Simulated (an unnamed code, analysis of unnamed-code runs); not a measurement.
# A defect in a sheet: V_Br (site 1) in monolayer MoBr2O2, part 3 of 3

Question: what does V_Br (site 1) cost in monolayer MoBr2O2, which spin state does it take, and where do its states lie against the vacuum level? Model: a cell of 60 host atoms with 1 Br taken out, with vacuum above and below.

unnamed code; plane-wave PAW DFT, PBE; supercells relaxed in a periodic cell with vacuum, the primitive cell and the final single points with the Coulomb interaction cut along the normal.

So far. Step 4 (Band edges against the vacuum level): The band edges were searched for over the zone, on the density of this mesh. The valence top lies 6.97 eV and the conduction bottom 5.52 eV below the vacuum level: a gap of 1.45 eV. Step 5 (Relaxing the neutral defect): With the common shift of the atoms taken out, the largest displacement is 0.60 Å, and the sheet with its defect is 0.65 Å thicker than the perfect one.

### 6. Energies and states on the vacuum scale

Level of this step: plane-wave PAW DFT, PBE, Coulomb cut-off along the normal; single point of a defect in a monolayer on the structure relaxed with PBE (unnamed code).

Single points with the cut-off give energies without the images along the normal, and levels against the vacuum; the images in the plane remain.

The cell differs from the one that the last finished run ended in (c 19.000 → 37.000 Å).

q0_M1.point.pbe/input.yaml reads:

```yaml
crystal:
  lattice:
    - [15.53010861, 0.0, 0.0]
    - [0.0, 11.97294425, 0.0]
    - [0.0, 0.0, 37.0]
  atoms:
    - { symbol: Mo, position: [0.27028459, 0.31833464, 0.49968677] }
    - { symbol: Mo, position: [0.02090891, 0.02796215, 0.5024486] }
[... 22 atom lines left out ...]
    - { symbol: Br, position: [0.27485563, 0.69212352, 0.56963844] }
[... 2 atom lines left out ...]
    - { symbol: O, position: [0.39794679, 0.66861156, 0.50304292] }
[... 17 atom lines left out ...]
    - { symbol: O, position: [0.50378412, 0.50168694, 0.48923569] }
[... 4 atom lines left out ...]
    - { symbol: Mo, position: [0.50547168, 0.70423247, 0.48554527] }
[... 4 atom lines left out ...]
    - { symbol: O, position: [0.50359008, 0.84910837, 0.48945622] }
[... 2 atom lines left out ...]
    - { symbol: O, position: [0.60355791, 0.66979482, 0.5048125] }
  periodic: [true, true, false]
basis:
  ecutwfc: 420
  xc_grid: 2
hamiltonian:
  xc: pbe
kpoints:
  mp_grid: { grid: [1, 1, 1] }
magnetization:
  spin_polarized: true
  initial_magnetization: 1
  spin_locking: { lock_magnetization: hard }
scf:
  occupations: { method: fixed }
  max_iter: 60
output:
  forces: true
  eigenvalues: true
  eigenstates: { localisation: true }
  populations: true
  band_densities: [{ bands: [v1, v1] }, { bands: [c1, c1] }]
  dos: { e_range: [-4, 4], de: 0.05, method: smearing }
  write_density: true
  write_potential: true
  volumetric_format: npy
checkpoint:
  write: "../q0_M1.point.pbe.run"
  compress: false
  write_wavefunctions: false
  write_every: 100000
```

Started as:

```
dft run input.yaml --threads 4 --pin off --max-ram 10362MiB --backend cpu --events-out ev --progress --plain --runs-dir out
```

Numbers of over 12 decimals in the logs are rounded to 6 here.

What it wrote:

```text
[...]
Crystal: 59 atoms, lattice volume = 6879.822 Å³
Basis set: ecut = 420 eV, 134349 PW (Γ), exchange–correlation on 216×162×500 points (8 copies of the dense FFT grid, shifted against one another)
Bands: 296, of which v1, the nominal top of the filled ones, is band 237 counted from 1 (236 counted from 0)
Symmetry: 1 space group operations
[...]
k-points: 1
[...]
Starting moments: Σ|m| = 1 μB on 59 of 59 sites
[...]
SCF iter   1: F=—  HF=-137210.772321 eV  |F-HF|=—  |Δ(HF+E_count)|=         —  Δρ=3.36e-2 (↑3.28e-2 ↓3.36e-2)  dr2=3.96e2  dr2_m=1.59e-1  M=1.000 μB ∫|m|=1.064 μB  β_m=0.30  ethr=3.10e-3  ⟨swp⟩=7.0  Hψ=2751  notcnv=0  defer=111
[...]
SCF iter  24: F=-137122.575295 eV  HF=-137122.575295 eV  |F-HF|=4.48e-9  |Δ(HF+E_count)|=  8.73e-11  Δρ=8.97e-8 (↑8.97e-8 ↓6.19e-8)  dr2=3.64e-9  dr2_m=1.47e-10  M=1.000 μB ∫|m|=1.259 μB  ethr=1.00e-12  ⟨swp⟩=8.0  Hψ=3264  notcnv=0
SCF 1 converged in 24 iterations: F = -137122.575295 eV  dr2 = 3.64e-9
[...]
SCF converged after 24 iterations
[...]
Magnetization: 1.0000 μB (237.0000 up, 236.0000 down)
Absolute magnetization: 1.2531 μB (∫|ρ↑−ρ↓|, with the PAW one-centre terms)
[...]
Per-site moments (μB) at R_I (Å): [(7.393854242318255e-5, 0.713483), (5.090902300799416e-5, 0.714315), (-0.000416465, 1.017542), [... 56 left out ...]
Free energy (F): -137122.575295 eV
[...]
Internal energy: -137122.575295 eV  (E = F + TS)
E sigma→0 (E₀):  -137122.575295 eV
Fermi energy:    -5.855933 (↑ -5.855933, ↓ -6.956451) eV
[...]
--- Forces (eV/Å), atoms counted from 1 ---
  atom   1  Mo    -0.01575856     0.01125779     0.01461984
  atom   2  Mo    -0.00268454     0.00380680     0.02257174
  [... 2 atoms left out ...]
  atom   5  Br    -0.00063010    -0.00486497     0.00495965
  [... 5 atoms left out ...]
  atom  11  Mo    -0.02610948    -0.01180669    -0.00974641
  [... 12 atoms left out ...]
  atom  24  Br    -0.00259362    -0.00087143    -0.00164685
  atom  25  Br    -0.00344344     0.00049232     0.00522755
  [... 2 atoms left out ...]
  atom  28  O      0.00206532     0.00322040     0.00275127
  [... 17 atoms left out ...]
  atom  46  O      0.00140779    -0.00056122    -0.00365920
  [... 4 atoms left out ...]
  atom  51  Mo     0.00210996     0.00884137    -0.00459749
  [... 3 atoms left out ...]
  atom  55  Br     0.00468406    -0.00776708    -0.00302859
  atom  56  O     -0.00420936    -0.00429247     0.00199652
  [... 2 atoms left out ...]
  atom  59  O      0.01370687    -0.00086919     0.00208767
  max |Σ_I F_I| component: 3.45e-5 eV/Å
--- Band table (eV) ---
[...]
° read free of the cell's end (the report's vacuum.weakly_bound_levels)
--- Löwdin populations: 59 sites ---
  site symbol       q [e]    m [muB]
     0     Mo     12.6874     0.0005
     1     Mo     12.6858     0.0002
  [... 2 atoms left out ...]
     4     Br      7.1343     0.0000
  [... 5 atoms left out ...]
    10     Mo     12.7372     0.5194
  [... 12 atoms left out ...]
    23     Br      7.1362    -0.0000
    24     Br      7.1700     0.1098
  [... 2 atoms left out ...]
    27      O      6.5591     0.0030
  [... 17 atoms left out ...]
    45      O      6.3899    -0.0002
  [... 4 atoms left out ...]
    50     Mo     12.5253     0.0292
  [... 3 atoms left out ...]
    54     Br      7.1040    -0.0000
    55      O      6.4826    -0.0004
  [... 2 atoms left out ...]
    58      O      6.4834     0.0118
  spilling = 0.004784 (of n_electrons = 473.000000)
--- Band densities, each state counted as filled ---
  window                                       electrons  max residual (eV)  cut levels
  bands: [v1, v1]                    1.000000 + 1.000000             2.1e-4           0
  bands: [c1, c1]                    1.000000 + 1.000000             3.9e-4           0
```

The job ended after 7 min (4 threads of Arm Neoverse V1, shared host; peak memory 7.2 GiB; 27 min of CPU time).

With the cut-off the largest force on the relaxed structure is 0.030 eV/Å, so the structure stays at rest.

From eigenstates.tsv, first k-point; energies on the run's zero. The participation number counts the atoms that a state is spread over, of 59; bands count from 0.

```tsv
spin	band	energy (eV)	occupation	participation	largest share on	share
down	230	-7.193	1.00	12.2	Br42	0.12
down	231	-7.139	1.00	8.4	Br22	0.19
down	232	-7.100	1.00	5.4	Br23	0.32
down	233	-7.014	1.00	17.5	Br24	0.09
down	234	-6.990	1.00	12.3	Br23	0.16
down	235	-6.957	1.00	13.5	Br5	0.13
down	236	-5.469	0.00	26.9	Mo11	0.08
down	237	-5.381	0.00	7.3	Mo11	0.23
down	238	-5.313	0.00	20.6	Mo31	0.11
down	239	-5.278	0.00	21.0	Mo30	0.10
down	240	-5.169	0.00	11.2	Mo50	0.18
up	231	-7.189	1.00	14.9	Br53	0.11
up	232	-7.144	1.00	9.1	Br22	0.18
up	233	-7.020	1.00	16.0	Br23	0.12
up	234	-6.999	1.00	12.1	Br6	0.13
up	235	-6.960	1.00	13.1	Br5	0.15
up	236	-5.856	1.00	5.5	Mo11	0.34
up	237	-5.507	0.00	24.5	Mo11	0.11
up	238	-5.315	0.00	20.5	Mo31	0.11
up	239	-5.278	0.00	21.4	Mo30	0.10
up	240	-5.172	0.00	21.3	Mo31	0.11
up	241	-5.169	0.00	11.8	Mo50	0.18
```

Under PBE at the zone centre alone, the highest filled state is spin up, spread over 6 of 59 atoms, and the lowest empty one, 0.35 eV above it, is spin up, spread over 25 of 59 atoms.

Löwdin populations of the atoms near the centre, and their excess over far atoms of the same element, which can also hold differences between inequivalent host sites (the log counts sites from 0):

```tsv
atom	distance from the centre (Å)	electrons	excess
O59	2.76	6.483	0.046
O28	2.80	6.559	0.122
Mo51	2.99	12.525	-0.165
O46	3.43	6.390	-0.047
Br25	3.52	7.170	0.045
O56	3.56	6.483	0.045
Br55	3.74	7.104	-0.021
Br5	3.84	7.134	0.009
```

The largest moments in the atoms' spheres: Mo11 0.24, Mo21 0.08, Br23 0.07, Br25 0.06, Br22 0.03, Br44 0.03 μB.

Spin density in the ca plane at fractional y = 0.666, through the centre, with atoms of Mo and Br and O within 0.45 Å of it.

Values in e/Å³, 13 rows by 16 columns, each cell a mean:
```
0.00 0.00 0.00 0.01 0.00 0.01 0.01 0.00 0.01 0.00 0.00 0.00 0.00 0.00 0.00 0.00
0.00 0.00 0.00 0.00 0.00 0.00 0.00 0.00 0.00 0.00 0.00 0.00 0.00 0.00 0.00 0.00
0.00 0.00 0.00 0.00 0.00 0.00 0.00 0.00 0.00 0.00 0.00 0.00 0.00 0.00 0.00 0.00
0.00 0.00 0.00 0.00 0.00 0.00 0.00 0.00 0.00 0.00 0.00 0.00 0.00 0.00 0.00 0.00
0.00 0.00 0.00 0.00 0.00 0.00 0.00 0.00 0.00 0.00 0.00 0.00 0.00 0.00 0.00 0.00
0.00 0.00 0.00 0.00 0.00 0.00 0.00 0.00 0.00 0.00 0.00 0.00 0.00 0.00 0.00 0.00
0.00 0.00 0.00 0.00 0.00 0.00 0.00 0.00 0.00 0.00 0.00 0.00 0.00 0.00 0.00 0.00
0.00 0.00 0.00 0.00 0.00 0.00 0.00 0.00 0.00 0.00 0.00 0.00 0.00 0.00 0.00 0.00
0.00 0.00 0.01 0.02 0.00 0.05 0.05 0.00 0.02 0.00 0.00 0.00 0.00 0.00 0.00 0.00
0.00 0.00 0.00 0.02 0.00 0.16 0.15 0.00 0.01 0.00 0.00 0.00 0.00 0.00 0.00 0.00
0.00 0.00 0.00 0.01 0.00 0.01 0.02 0.00 0.01 0.00 0.00 0.00 0.00 0.00 0.00 0.00
0.00 0.00 0.00 0.00 0.00 0.00 0.00 0.00 0.00 0.00 0.00 0.00 0.00 0.00 0.00 0.00
0.00 0.00 0.01 0.01 0.00 0.04 0.03 0.00 0.01 0.00 0.00 0.00 0.00 0.00 0.00 0.00
```
Columns run along c (16.0 Å, from fractional 0.35 to 0.78 of the cell), rows up along a (15.5 Å). Atoms in or near the plane, at fractional coordinates: Mo at (0.50, 0.27), Mo at (0.50, 0.03), Br at (0.44, 0.01), Br at (0.44, 0.27), Br at (0.57, 0.27), O at (0.50, 0.40), O at (0.50, 0.14), Mo at (0.50, 0.77), Br at (0.57, 0.01), Br at (0.42, 0.51), Br at (0.44, 0.75), Br at (0.57, 0.74), O at (0.50, 0.88), O at (0.50, 0.60).

Electrostatic potential energy in the ca plane at fractional y = 0.666, through the centre, with atoms of Mo and Br and O within 0.45 Å of it. With pseudopotentials it is smooth inside the atoms' cores, unlike the true potential.

Ten even steps from '0' (-72 eV) to '9' (0 eV), each cell a mean:
```
99999997312688765689852248999999999999999999
99999999999999977899999999999999999999999999
99999999999999731489999999999999999999999999
99999999999999854689999999999999999999999999
99999999877897411268988899999999999999999999
99999996200487200047731158999999999999999999
99999997311588644578720048999999999999999999
99999999888999998999987789999999999999999999
99999999999999975799999999999999999999999999
99999999999999731489999999999999999999999999
99999864468886556899999999999999999999999999
99999710017851015899999999999999999999999999
99999853358864246899999999999999999999999999
99999999999998755799999999999999999999999999
99999999999999732599999999999999999999999999
99999999999999876899999999999999999999999999
99999997424788521368852258999999999999999999
99999995000487300048730027999999999999999999
99999998545898643579986689999999999999999999
99999999999999865799999999999999999999999999
99999999999999732489999999999999999999999999
99999999999999865789999999999999999999999999
99999998645788511268874479999999999999999999
99999995000377400158710017999999999999999999
```
Columns run along c (16.0 Å, from fractional 0.35 to 0.78 of the cell; values clipped at the 3rd and 97th percentile), rows up along a (15.5 Å). Atoms in or near the plane, at fractional coordinates: Mo at (0.50, 0.27), Mo at (0.50, 0.03), Br at (0.44, 0.01), Br at (0.44, 0.27), Br at (0.57, 0.27), O at (0.50, 0.40), O at (0.50, 0.14), Mo at (0.50, 0.77), Br at (0.57, 0.01), Br at (0.42, 0.51), Br at (0.44, 0.75), Br at (0.57, 0.74), O at (0.50, 0.88), O at (0.50, 0.60).

Valence density in the ca plane at fractional y = 0.666, through the centre, with atoms of Mo and Br and O within 0.45 Å of it. It is the smooth field of the valence electrons, not physical close to the nuclei.

Ten steps, logarithmic in the rise over the least value, from '0' (0.0 e/Å³) to '9' (6.4 e/Å³), each cell a mean:
```
00000135666543456533456654200000000000000000
00000012343322466532234432100000000000000000
00000000011113699852101100000000000000000000
00000001111113578742111110000000000000000000
00000013455434689853344432100000000000000000
00000135655655899975565654200000000000000000
00000135666544577644565654200000000000000000
00000012444322223222345542100000000000000000
00000001111112478642111110000000000000000000
00000123322123699852000000000000000000000000
00002455554345677531000000000000000000000000
00013564565468986310000000000000000000000000
00002456654457875310000000000000000000000000
00000123332124688641000000000000000000000000
00000001111113699852101100000000000000000000
00000012333222466532234432100000000000000000
00000135666544688854456654200000000000000000
00000145555655899974565565210000000000000000
00000124555533577643345543100000000000000000
00000012232212577642112211000000000000000000
00000000000013699852100000000000000000000000
00000001222223467642222221000000000000000000
00000124555544689854455553200000000000000000
00000135545655799865564465310000000000000000
```
Columns run along c (16.0 Å, from fractional 0.35 to 0.78 of the cell), rows up along a (15.5 Å). Atoms in or near the plane, at fractional coordinates: Mo at (0.50, 0.27), Mo at (0.50, 0.03), Br at (0.44, 0.01), Br at (0.44, 0.27), Br at (0.57, 0.27), O at (0.50, 0.40), O at (0.50, 0.14), Mo at (0.50, 0.77), Br at (0.57, 0.01), Br at (0.42, 0.51), Br at (0.44, 0.75), Br at (0.57, 0.74), O at (0.50, 0.88), O at (0.50, 0.60).

Formation energy from total energies, with Br (solid Br2 (Cmce)) as references:

```tsv
total moment (μB)	formation energy (eV)
1	1.08
```

Levels in the gap that spread over about a quarter of the atoms at most (wider ones, and those within about 0.1 eV of an edge, are left out):

```tsv
spin	occupation	above the perfect sheet's valence top (eV)	atoms it spreads over
up	1.00	1.11	5.5
```

### 7. What came out

```
valence top of the perfect sheet below vacuum                               : 6.97 eV
gap of the perfect sheet (PBE)                                              : 1.45 eV
largest displacement, common shift taken out                                : 0.60 Å
atoms nearest to the centre                                                 : O 2.76, O 2.80, Mo 2.99, O 3.43, Br 3.52, O 3.56 Å
formation energy, elements as references (PBE)                              : 1.08 eV
moment of the lowest state among those obtained                             : 1 μB
levels over 0.1 eV inside the gap, on about a quarter of the atoms or fewer : 1
```

**Reading.** Under PBE the neutral defect costs 1.08 eV against the perfect sheet and the elements' reference phases, with the moment held at 1 μB, the only one obtained. 1 localised Kohn–Sham level lies inside the gap, counting those on about a quarter of the atoms or fewer and clear of the band edges; the highest filled one is 1.11 eV above the valence top. What this leaves open: the images lie 12.0 Å apart in the plane; semilocal functionals make the gap too small and spread bound carriers; Kohn–Sham levels are not transition levels, and excitons, strong in sheets, are left out; a free-standing sheet, no substrate.

[Logs are printed without paths, hosts, clocks, repeated set-up lines and the standing remarks that a program may print on its own settings, such as how far it seeks lower states.]

[Hosts, paths, dates, database ids (printed as entryN), source tags and the programs' standing remarks are cut or masked in the printed files.]

[Maps of the electrostatic potential energy from the unnamed code leave out the sawtooth potential of an applied field or a dipole correction, so their vacuum need not be flat.]
